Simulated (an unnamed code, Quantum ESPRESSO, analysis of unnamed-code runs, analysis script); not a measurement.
## Al_i in AlP (F-43m): levels and formation energies (Quantum ESPRESSO)

Aim: transition levels and formation energies of Al_i in AlP (F-43m), from a cell of 54 host atoms with 1 Al put in.

Method: Quantum ESPRESSO plane-wave DFT, PBEsol, GBRV 1.5 PBEsol potentials, in Quantum ESPRESSO 7.5.

## 1. Set-up

The cell holds 55 atoms: 28 Al and 27 P. Its edges and angles: a = 11.598 Å, b = 11.598 Å, c = 11.598 Å, α = 60.0°, β = 60.0°, γ = 60.0°. It derives from AlP (space group F-43m). Nearest the centre at fractional (0.708, 0.208, 0.208): Al55 at 0.00 Å, P38 at 2.27 Å, Al39 at 2.27 Å, Al43 at 2.27 Å, P44 at 2.27 Å, P40 at 2.27 Å, Al45 at 2.27 Å, P26 at 3.55 Å.

As a file:

```
CELL_PARAMETERS angstrom
0.00000 8.20136 8.20136
8.20136 0.00000 8.20136
8.20136 8.20136 0.00000
ATOMIC_POSITIONS crystal
Al 0.00000 0.00000 0.00000
P 0.08333 0.08333 0.08333
Al 0.00000 0.00000 0.33333
P 0.08333 0.08333 0.41667
Al 0.00000 0.00000 0.66667
P 0.08333 0.08333 0.75000
Al 0.00000 0.33333 0.00000
P 0.08333 0.41667 0.08333
Al 0.00000 0.33333 0.33333
P 0.08333 0.41667 0.41667
Al 0.00000 0.33333 0.66667
P 0.08333 0.41667 0.75000
Al 0.00000 0.66667 0.00000
P 0.08333 0.75000 0.08333
Al 0.00000 0.66667 0.33333
P 0.08333 0.75000 0.41667
Al 0.00000 0.66667 0.66667
P 0.08333 0.75000 0.75000
Al 0.33333 0.00000 0.00000
P 0.41667 0.08333 0.08333
Al 0.33333 0.00000 0.33333
P 0.41667 0.08333 0.41667
Al 0.33333 0.00000 0.66667
P 0.41667 0.08333 0.75000
Al 0.33333 0.33333 0.00000
P 0.41667 0.41667 0.08333
Al 0.33333 0.33333 0.33333
P 0.41667 0.41667 0.41667
Al 0.33333 0.33333 0.66667
P 0.41667 0.41667 0.75000
Al 0.33333 0.66667 0.00000
P 0.41667 0.75000 0.08333
Al 0.33333 0.66667 0.33333
P 0.41667 0.75000 0.41667
Al 0.33333 0.66667 0.66667
P 0.41667 0.75000 0.75000
Al 0.66667 0.00000 0.00000
P 0.75000 0.08333 0.08333
Al 0.66667 0.00000 0.33333
P 0.75000 0.08333 0.41667
Al 0.66667 0.00000 0.66667
P 0.75000 0.08333 0.75000
Al 0.66667 0.33333 0.00000
P 0.75000 0.41667 0.08333
Al 0.66667 0.33333 0.33333
P 0.75000 0.41667 0.41667
Al 0.66667 0.33333 0.66667
P 0.75000 0.41667 0.75000
Al 0.66667 0.66667 0.00000
P 0.75000 0.75000 0.08333
Al 0.66667 0.66667 0.33333
P 0.75000 0.75000 0.41667
Al 0.66667 0.66667 0.66667
P 0.75000 0.75000 0.75000
Al 0.70833 0.20833 0.20833
```

The host's dielectric constants go in as inputs: 8.58 for the electrons alone, 10.80 with the ions, from a response run on this crystal (DFPT, PBEsol, ph.x of Quantum ESPRESSO) at that run's own cell.

The cell's shortest repeat is 11.6 Å.

## 2. Quantum ESPRESSO: the charge states

Each charge needs its own total energy at its own relaxed structure. Quantum ESPRESSO starts from the structures that the unnamed code relaxed in the same cell. A uniform background keeps charged cells neutral.

Method: Quantum ESPRESSO plane-wave DFT, PBEsol, GBRV 1.5 PBEsol potentials. One state in full; the table below says how the others differ.

The input, pw.in:

```
&CONTROL
  calculation = 'relax'
  prefix = 'pwscf'
  outdir = './tmp'
  pseudo_dir = './pseudo'
  tprnfor = .true.
  disk_io = 'low'
  nstep = 70
  forc_conv_thr = 0.00078
  etot_conv_thr = 0.0001
/
&SYSTEM
  ibrav = 0
  nat = 55
  ntyp = 2
  ecutwfc = 40
  ecutrho = 324
  nbnd = 113
  occupations = 'fixed'
  tot_charge = 1
  nosym = .true.
/
&ELECTRONS
  conv_thr = 6d-08
  electron_maxstep = 100
  mixing_beta = 0.5
/
&IONS
  ion_dynamics = 'bfgs'
/
ATOMIC_SPECIES
Al    26.9815 al_pbesol_v1.uspp.F.UPF
P     30.9738 p_pbesol_v1.5.uspp.F.UPF
CELL_PARAMETERS angstrom
   0.0000000000    8.2013632410    8.2013632410
   8.2013632410    0.0000000000    8.2013632410
   8.2013632410    8.2013632410    0.0000000000
ATOMIC_POSITIONS crystal
Al     0.0035249505   -0.0010968886   -0.0010082505
P      0.0854182636    0.0828628086    0.0829344977
Al     0.0025215937   -0.0007720633    0.3323833531
[... 3 atom lines left out ...]
Al     0.0025198759    0.3323154522   -0.0006918617
[... 14 atom lines left out ...]
P      0.4213995081    0.0851637489    0.4140006696
[... 3 atom lines left out ...]
P      0.4213790143    0.4139486151    0.0852561552
[... 1 atom line left out ...]
P      0.4184992905    0.4139385825    0.4139848574
[... 9 atom lines left out ...]
P      0.7501639410    0.0851685618    0.0852542897
Al     0.6756406139   -0.0231450857    0.3394997467
P      0.7501528622    0.0823124289    0.4139697049
[... 2 atom lines left out ...]
Al     0.6756218688    0.3394180604   -0.0230653270
P      0.7501424540    0.4138982931    0.0823873106
Al     0.6740623106    0.3378372061    0.3379159137
[... 9 atom lines left out ...]
Al     0.5838271064    0.2476756416    0.2477569416
K_POINTS crystal
1
0.25 0.25 0.25 1.0
```

The input, pp_potential.in:

```
&INPUTPP
  prefix = 'pwscf'
  outdir = './tmp'
  filplot = 'potential.dat'
  plot_num = 11
/
&PLOT
  nfile = 1
  filepp(1) = 'potential.dat'
  iflag = 3
  output_format = 6
  fileout = 'potential.cube'
/
```

Command:

```console
$ OMP_NUM_THREADS=1 mpirun -n 4 pw.x -in pw.in > pw.out
$ OMP_NUM_THREADS=1 mpirun -n 4 pp.x -in pp_potential.in > pp_potential.out
```

The log of the run:

```text
[shortened: banners, details of potentials and solvers, and blank lines are left out]
     bravais-lattice index     =            0
     lattice parameter (alat)  =      21.9179  a.u.
     unit-cell volume          =    7445.3435 (a.u.)^3
     number of atoms/cell      =           55
     number of atomic types    =            2
     number of electrons       =       218.00
     number of Kohn-Sham states=          113
     kinetic-energy cutoff     =      40.0000  Ry
     charge density cutoff     =     324.0000  Ry
     scf convergence threshold =      6.0E-08
     mixing beta               =       0.5000
     number of iterations used =            8  plain     mixing
     energy convergence thresh.=      1.0E-04
     force convergence thresh. =      7.8E-04
     Exchange-correlation= SLA  PW   PSX  PSC
                           (   1   4  10   8   0   0   0)
     nstep                     =           70
     crystal axes: (cart. coord. in units of alat)
               a(1) = (   0.000000   0.707107   0.707107 )
               a(2) = (   0.707107   0.000000   0.707107 )
               a(3) = (   0.707107   0.707107   0.000000 )
     PseudoPot. # 1 for Al read from file:
     al_pbesol_v1.uspp.F.UPF
     Pseudo is Ultrasoft + core correction, Zval =  3.0
[...]
PseudoPot. # 2 for P  read from file:
     p_pbesol_v1.5.uspp.F.UPF
     Pseudo is Ultrasoft + core correction, Zval =  5.0
[...]
atomic species   valence    mass     pseudopotential
     Al                3.00    26.98150     Al( 1.00)
     P                 5.00    30.97380     P ( 1.00)
     No symmetry found
     site n.     atom                  positions (alat units)
         1        Al     tau(   1) = (  -0.0014886   0.0017796   0.0017169  )
[...]
number of k points=     1
                       cart. coord. in units 2pi/alat
        k(    1) = (   0.1767767   0.1767767   0.1767767), wk =   2.0000000
     Dense  grid:   733645 G-vectors     FFT dimensions: ( 125, 125, 125)
     Smooth grid:   254491 G-vectors     FFT dimensions: (  90,  90,  90)
     starting charge     218.9299, renormalised to     218.0000
     Self-consistent Calculation
     iteration #  1     ecut=    40.00 Ry     beta= 0.50
     total energy              =    -606.29459445 Ry
     estimated scf accuracy    <       2.62945671 Ry
     iteration #  2     ecut=    40.00 Ry     beta= 0.50
[...]
total energy              =    -606.70588102 Ry
     estimated scf accuracy    <       0.00000046 Ry
     iteration # 11     ecut=    40.00 Ry     beta= 0.50
[...]
k = 0.1768 0.1768 0.1768 ( 31782 PWs)   bands (ev):
    -6.5052  -5.8993  -5.6090  -5.4674  -5.4671  -5.3046  -5.2249  -5.2246
[...]
highest occupied, lowest unoccupied level (ev):     5.9369    7.0304
!    total energy              =    -606.70588107 Ry
     estimated scf accuracy    <       0.00000004 Ry
[...]
convergence has been achieved in  11 iterations
     Forces acting on atoms (cartesian axes, Ry/au):
     atom    1 type  1   force =    -0.00007224   -0.00002928   -0.00001785
[...]
Total force =     0.001535     Total SCF correction =     0.000394
[...]
bfgs converged in   1 scf cycles and   0 bfgs steps
[...]
End of BFGS Geometry Optimization
     Final energy             =    -606.7058810736 Ry
[...]
ATOMIC_POSITIONS (crystal)
Al               0.0035249505       -0.0010968886       -0.0010082505
[...]
JOB DONE.
```

Elapsed: 38 s, on 4 MPI ranks of AMD EPYC 9R45, shared host; peak memory 3.3 GiB.

The runs, on 4 MPI ranks of AMD EPYC 9R45, shared host:

| charge | moment held (μB) | k-points | occupations | outcome | force calls | largest force component (eV/Å) | time |
| --- | --- | --- | --- | --- | --- | --- | --- |
| +1 | no spin | one point at (¼, ¼, ¼) | fixed | converged | 1 | 0.011 | 38 s |
| +1 | no spin | 2×2×2 shifted by half a step | fixed | converged | 1 | 0.21 | 1.8 min |
| +3 | no spin | one point at (¼, ¼, ¼) | fixed | converged | 3 | 0.015 | 86 s |
| +3 | no spin | 2×2×2 shifted by half a step | fixed | converged | 1 | 0.17 | 2.1 min |
| +2 | 1 | one point at (¼, ¼, ¼) | fixed | converged | 2 | 0.019 | 1.7 min |
| +2 | 1 | 2×2×2 shifted by half a step | fixed | converged | 1 | 0.20 | 4 min |
| 0 | 1 | one point at (¼, ¼, ¼) | fixed | converged | 1 | 0.013 | 1.7 min |
| 0 | 1 | 2×2×2 shifted by half a step | fixed | converged | 1 | 0.19 | 4.9 min |

## 3. Corrections and levels

A charged cell interacts with its periodic copies and the background. The energy of a point charge, screened by the host's static dielectric constant, removes the leading part. The potential at far atoms (Gaussian weight of 0.7 Å), less the host's and less the model's, gives a shift, which enters times the charge.

The host is the defect-free supercell at the same k-points; band edges come from the unit cell, dense mesh. Chemical potentials: Al (fcc) and P (black phosphorus), in the same program.

Quantum ESPRESSO, by state, in eV:

| charge | moment (μB) | energy over the host, electrons at the valence top | point-charge term | shift at far sites | its spread | correction |
| --- | --- | --- | --- | --- | --- | --- |
| +1 | 0 | -89.213 | 0.186 | 0.126 | 0.064 | 0.312 |
| +3 | 0 | -91.405 | 1.677 | 0.072 | 0.092 | 1.894 |
| +2 | 1 | -90.386 | 0.745 | 0.098 | 0.077 | 0.942 |
| 0 | 1 | -87.174 | 0.000 | 0.182 | 0.065 | 0.000 |

Potentials at atomic sites for charge +1, some of the atoms:

| atom | distance from the model charge, at the starting site (Å) | potential less the host's (eV) | point-charge model (eV) |
| --- | --- | --- | --- |
| P38 | 2.229 | -0.113 | -0.238 |
| Al45 | 2.395 | -0.181 | -0.198 |
| P26 | 3.495 | -0.112 | -0.039 |
| Al7 | 3.569 | 0.203 | -0.032 |
| Al1 | 3.576 | 0.198 | -0.032 |
| Al41 | 4.483 | 0.203 | 0.024 |
| P48 | 4.612 | -0.023 | 0.029 |
| Al25 | 5.237 | 0.195 | 0.050 |
| Al33 | 5.238 | 0.204 | 0.050 |
| Al9 | 5.242 | 0.139 | 0.047 |
| Al31 | 5.246 | 0.198 | 0.050 |
| P14 | 5.264 | 0.187 | 0.051 |
| P12 | 5.270 | 0.182 | 0.051 |
| Al47 | 5.908 | 0.140 | 0.051 |
| P50 | 5.915 | 0.193 | 0.052 |
| P10 | 6.033 | -0.022 | 0.061 |
| P36 | 6.512 | 0.187 | 0.070 |
| Al17 | 6.533 | 0.240 | 0.070 |

Levels between the charges obtained, the lowest state of each, in eV from the valence top:

| level | corrected | uncorrected |
| --- | --- | --- |
| (+3/+2) | 0.067 | 1.020 |
| (+2/+1) | 0.543 | 1.172 |
| (+1/0) | 1.727 | 2.039 |

Limit set by the element alone; other compounds of these elements are not counted. Chemical potentials from the elements' reference states: Al 0.00 eV, P -1.14 eV. Formation energy by charge state (Al-rich; gap 1.45 eV):

| charge | at valence top (eV) | at conduction bottom (eV) | correction included (eV) |
| --- | --- | --- | --- |
| +3 | 1.17 | 5.52 | 1.89 |
| +2 | 1.24 | 4.14 | 0.94 |
| +1 | 1.78 | 3.23 | 0.31 |
| 0 | 3.51 | 3.51 | 0.00 |

```json
{"Fermi level (eV)": "0.00", "lowest formation energy (eV)": "1.17"}
{"Fermi level (eV)": "0.13", "lowest formation energy (eV)": "1.50"}
{"Fermi level (eV)": "0.26", "lowest formation energy (eV)": "1.76"}
{"Fermi level (eV)": "0.40", "lowest formation energy (eV)": "2.03"}
{"Fermi level (eV)": "0.53", "lowest formation energy (eV)": "2.29"}
{"Fermi level (eV)": "0.66", "lowest formation energy (eV)": "2.44"}
{"Fermi level (eV)": "0.79", "lowest formation energy (eV)": "2.57"}
{"Fermi level (eV)": "0.92", "lowest formation energy (eV)": "2.70"}
{"Fermi level (eV)": "1.05", "lowest formation energy (eV)": "2.83"}
{"Fermi level (eV)": "1.19", "lowest formation energy (eV)": "2.97"}
{"Fermi level (eV)": "1.32", "lowest formation energy (eV)": "3.10"}
{"Fermi level (eV)": "1.45", "lowest formation energy (eV)": "3.23"}
```

Limit set by the element alone; other compounds of these elements are not counted. Chemical potentials from the elements' reference states: P 0.00 eV, Al -1.14 eV. Formation energy by charge state (P-rich; gap 1.45 eV):

| charge | at valence top (eV) | at conduction bottom (eV) | correction included (eV) |
| --- | --- | --- | --- |
| +3 | 2.31 | 6.66 | 1.89 |
| +2 | 2.38 | 5.28 | 0.94 |
| +1 | 2.92 | 4.37 | 0.31 |
| 0 | 4.65 | 4.65 | 0.00 |

Fermi level (eV), lowest formation energy (eV) and a bar from the least value:
```
     0.00       2.31 
     0.13       2.64 #####
     0.26       2.90 #########
     0.40       3.17 ############
     0.53       3.43 ################
     0.66       3.58 ##################
     0.79       3.71 ####################
     0.92       3.84 ######################
     1.05       3.98 ########################
     1.19       4.11 ##########################
     1.32       4.24 ############################
     1.45       4.37 ##############################
```

## 4. Results

```json
{
  "gap of the host": "1.45 eV",
  "level (plus 2/plus 1)": "0.54 eV above the valence top",
  "formation energy at charge plus 3, Fermi level at the valence top, the exchanged atoms from their elements": "1.17 eV",
  "formation energy at charge plus 2, Fermi level at the valence top, the exchanged atoms from their elements": "1.24 eV",
  "formation energy at charge plus 1, Fermi level at the valence top, the exchanged atoms from their elements": "1.78 eV"
}
```

In words: With Quantum ESPRESSO, Al_i has (+2/+1) at 0.54 eV above the valence top and, in doubt (see the remarks), (+3/+2) at 0.07 eV, in a gap of 1.45 eV (charges 0 to +3 were run). The largest correction, 1.894 eV at charge +3, is 1.677 eV from the point charge and 0.217 eV from the shift. Of the steps between neighbouring charges, (+1/0) (1.73 eV) lies outside the gap. Where such a step puts a carrier into a host band, it costs more at these k-points than at the band edge (no band-filling term is applied), and its value means little; where the carrier stays bound, the too small gap or a large relaxation puts the step outside. (+3/+2) lies within 0.15 eV of a band edge, inside the error of the method. At charge 0 the highest filled level, taken at these k-points, reaches the height of the host's conduction bottom or passes it, so a bound state there is at best a resonance with the band. The largest move off an ideal site is 1.2 Å at charge +3 and 1.2 Å at 0; each charge was relaxed from one start, so a lower structure may have been missed. The added atom ends up to 1.2 Å from its starting site, where the model charge stands; other sites weren't tried, so a charge may sit in a place that isn't its lowest. The potential shift scatters over the far sites; times the charge that is up to 0.28 eV, a measure of how far the corrections hold. At the relaxations' single k-point the defect-free supercell missed the unit cell's energy by 0.09 eV an atom, so the energies were taken again on a 2×2×2 mesh, where forces reach 0.21 eV/Å: the structures are not quite minima there. Limits: PBEsol makes the gap too small and tends to spread out bound carriers; force components of up to 0.21 eV/Å remain in a run at the final settings.

[Logs are printed without paths, hosts, clocks, repeated set-up lines and the standing remarks that a program may print on its own settings, such as how far it seeks lower states.]

[Hosts, paths, dates, database ids (printed as entryN), source tags and the programs' standing remarks are cut or masked in the printed files.]

[Where a table of states has a column of steps, it counts the stored structures, which are thinned; the runs took as many ionic steps or more.]

[For some hosts the program warned that the k-mesh of the response run may be too coarse for force constants and the static dielectric constant; such warnings are not shown here.]
